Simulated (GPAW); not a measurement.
Sr2HN (R-3m), treated twice.

Symmetry: R-3m, No. 166, trigonal system. Conventional cell: a = 3.813 Å, b = 3.813 Å, c = 18.907 Å, α = 90.00°, β = 90.00°, γ = 120.00°. Nearest to Sr lie 3 N at 2.59 Å and 3 H at 2.84 Å. H has 6 Sr at 2.84 Å nearest. Nearest to N lie 6 Sr at 2.59 Å. Farther neighbours and most contacts between anions are not listed.

```
Sr H N
1.0
     1.90675    1.10086    6.30226
    -1.90675    1.10086    6.30226
     0.00000   -2.20172    6.30226
Sr H N
2 1 1
Direct
  0.76126 0.76126 0.76126
  0.23874 0.23874 0.23874
  0.00000 0.00000 0.00000
  0.50000 0.50000 0.50000
```

The cell and positions are those that the Materials Project relaxed with its own functionals (PBE, PBE+U or r2SCAN), kept fixed.

The first (GPAW, G0W0 on LDA, PAW, 4×4×4 mesh, 124 bands, screening to 78 eV, Godby-Needs plasmon pole) moved the gap on the mesh from 1.71 eV to 2.42 eV.

What gap does the second give (GPAW, G0W0 on LDA, extrapolated in the cutoff, PAW, 4×4×4 mesh, screening to 130 eV, Godby-Needs plasmon pole)?

2.78 eV, that is +0.36 eV from the first. 

These stock PAW sets were not made for GW.

In the G0W0, extrapolated in the cutoff run levels were corrected at 2 k points alone, so a gap called «on the mesh» is the least over those, and an edge elsewhere would be missed.

Measured cost of this study's runs, whether or not they are used above (GPAW, LDA, Sr2HN, 4 atoms, cutoff 600 eV), all on 4 MPI ranks of Arm Neoverse V2, shared host:

| run | k-mesh | bands | screening cutoff | frequencies | wall time |
| --- | --- | --- | --- | --- | --- |
| SCF | 8×8×8 | – | – | – | 37 s |
| states at fixed density | 4×4×4 | 277 | – | – | 85 s |
| G0W0 | 4×4×4 | 124 | 78 eV | plasmon pole | 3 min |
| G0W0 | 4×4×4 | – | 130 eV | plasmon pole | 11 min |

Each time is that of one step. Some steps read the files of earlier runs, which need not all be listed here.

[Paths, hosts, dates, memory and timing lines, banners, echoed tables and standing remarks are left out of the program output.]

[Logs are printed without paths, hosts, clocks, repeated set-up lines and the standing remarks that a program may print on its own settings, such as how far it seeks lower states.]

[Runs of the session that timed out or met a known fault of the program may be left out.]

[Hosts, paths, dates, database ids (printed as entryN), source tags and the programs' standing remarks are cut or masked in the printed files.]
